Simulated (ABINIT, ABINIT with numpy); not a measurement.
**SiC (scaled on purpose to 1.08 of the tabulated volume): electron–phonon self-energy of the band edges in ABINIT**

How far do phonons shift the band edges of SiC (scaled on purpose to 1.08 of the tabulated volume), and how fast does the sum over wavevectors converge?

Calculated with ABINIT 10.8.3; DFT PBE, scalar-relativistic, plane waves, PseudoDojo norm-conserving pseudopotentials.

## Step 1: Starting point

The structure is cubic, space group F-43m (No. 216). Conventional cell: a = 4.471 Å, b = 4.471 Å, c = 4.471 Å, α = 90.00°, β = 90.00°, γ = 90.00°. Nearest to Si lie 4 C at 1.94 Å. Nearest to C lie 4 Si at 1.94 Å. Farther neighbours are not listed.

## Step 2: Ground state

The ground state, with its potential written out for the Sternheimer part of the self-energy.

Contents of gs.abi:

```
# ground state
tolvrs 1.0d-16
prtden 1
prtwf 1

# basis, mesh and filling
ecut 41.0
ngkpt 8 8 8
nshiftk 1
shiftk 0.0 0.0 0.0
istwfk *1
occopt 1
nband 4
nstep 100
diemac 9.0
prtebands 0
prtgsr 0

# cell and atoms
acell 3*1.0 Angstrom
rprim 
    -2.235622553 0.0 2.235622553
    0.0 2.235622553 2.235622553
    -2.235622553 2.235622553 0.0
ntypat 2
znucl 14 6
natom 2
typat 1 2
xred 
    0.0 0.0 0.0
    0.25 0.25 0.25
pp_dirpath "./pseudo"
pseudos "Si.upf, C.upf"

prtpot 1
```

On the command line:

```bash
$ OMP_NUM_THREADS=1 mpirun -n 5 abinit gs.abi > gs.log
```

Planned after this: phonons and first-order potentials; bands for the sum, k-mesh 4×4×4; self-energy, k-mesh 4×4×4, fine mesh 4×4×4; self-energy, k-mesh 8×8×8, fine mesh 8×8×8; the electron–phonon self-energy, k-mesh 16×16×16, fine mesh 16×16×16; bands for the sum, k-mesh 24×24×24; self-energy, k-mesh 24×24×24, fine mesh 24×24×24; self-energy on 24×24×24, no Fröhlich term, k-mesh 24×24×24, fine mesh 24×24×24; convergence with the mesh.

What does the calculation give for the zero-point shift of the gap, 24×24×24 wavevectors?

Zero-point motion shifts the gap of SiC (scaled on purpose to 1.08 of the tabulated volume) by -170 meV on the densest mesh, 12 % of the Kohn–Sham gap, and heating to 300 K adds -26 meV. The cell is of space group F-43m, at a pressure of -12 GPa at this level. On the densest mesh the valence top moves by +106 meV and the conduction bottom by -64 meV at 0 K.

```
Kohn–Sham gap                                     : 1.43 eV
zero-point shift of the gap, 4×4×4 wavevectors    : -277 meV on the mass shell, -194 meV linearised
zero-point shift of the gap, 8×8×8 wavevectors    : -193 meV on the mass shell, -170 meV linearised
zero-point shift of the gap, 16×16×16 wavevectors : -173 meV on the mass shell, -150 meV linearised
zero-point shift of the gap, 24×24×24 wavevectors : -170 meV on the mass shell, -144 meV linearised
shift at 300 K, densest mesh                      : -196 meV
```

The last refinement of the mesh changed the shift by +3 meV, which is small against the shift. The Fröhlich pole makes the plain sum converge as a + b/N at large N. The last two meshes, N = 16 and 24, extrapolate to a = -164 meV, against -170 meV with the analytic term on the densest mesh; coarser meshes do not yet follow the law. Without the analytic Fröhlich term at the zone centre the densest mesh gives -146 meV against -170 meV with it. The difference is the size of the analytic term on this mesh. Thermal expansion and anharmonic terms are left out, and cutoffs and meshes are modest. On the mass shell means the self-energy taken at the Kohn–Sham level; linearised means that value times the weight Z.

Measured cost of this study's runs, whether or not they are used above (ABINIT, PBE, SiC, 2 atoms, cutoff 41 Ha), all on 5 MPI ranks of Intel Xeon at 2.80GHz (Skylake/Cascade Lake), shared host:

| run | k-mesh | q-mesh | dense mesh | runs | wall time |
| --- | --- | --- | --- | --- | --- |
| single point | 8×8×8 | – | – | 1 | 7.9 s |
| phonons and first-order potentials by linear response | 8×8×8 | 4×4×4 | – | 1 | 26 min |
| bands on a mesh | – | – | – | 2 | 4.6 s to 2 min each |
| electron-phonon self-energy | 4×4×4 | 4×4×4 | 4×4×4 | 1 | 4.2 s |
| electron-phonon self-energy | 8×8×8 | 4×4×4 | 8×8×8 | 1 | 8.3 s |
| electron-phonon self-energy | 16×16×16 | 4×4×4 | 16×16×16 | 1 | 32 s |
| electron-phonon self-energy | 24×24×24 | 4×4×4 | 24×24×24 | 2 | 81 to 90 s each |

Each time is that of one step. Some steps read the files of earlier runs, which need not all be listed here.

[Launcher and loader lines and one remark on files are left out of these logs.]

[Logs are printed without paths, hosts, clocks, repeated set-up lines and the standing remarks that a program may print on its own settings, such as how far it seeks lower states.]

[Hosts, paths, dates, database ids (printed as entryN), source tags and the programs' standing remarks are cut or masked in the printed files.]
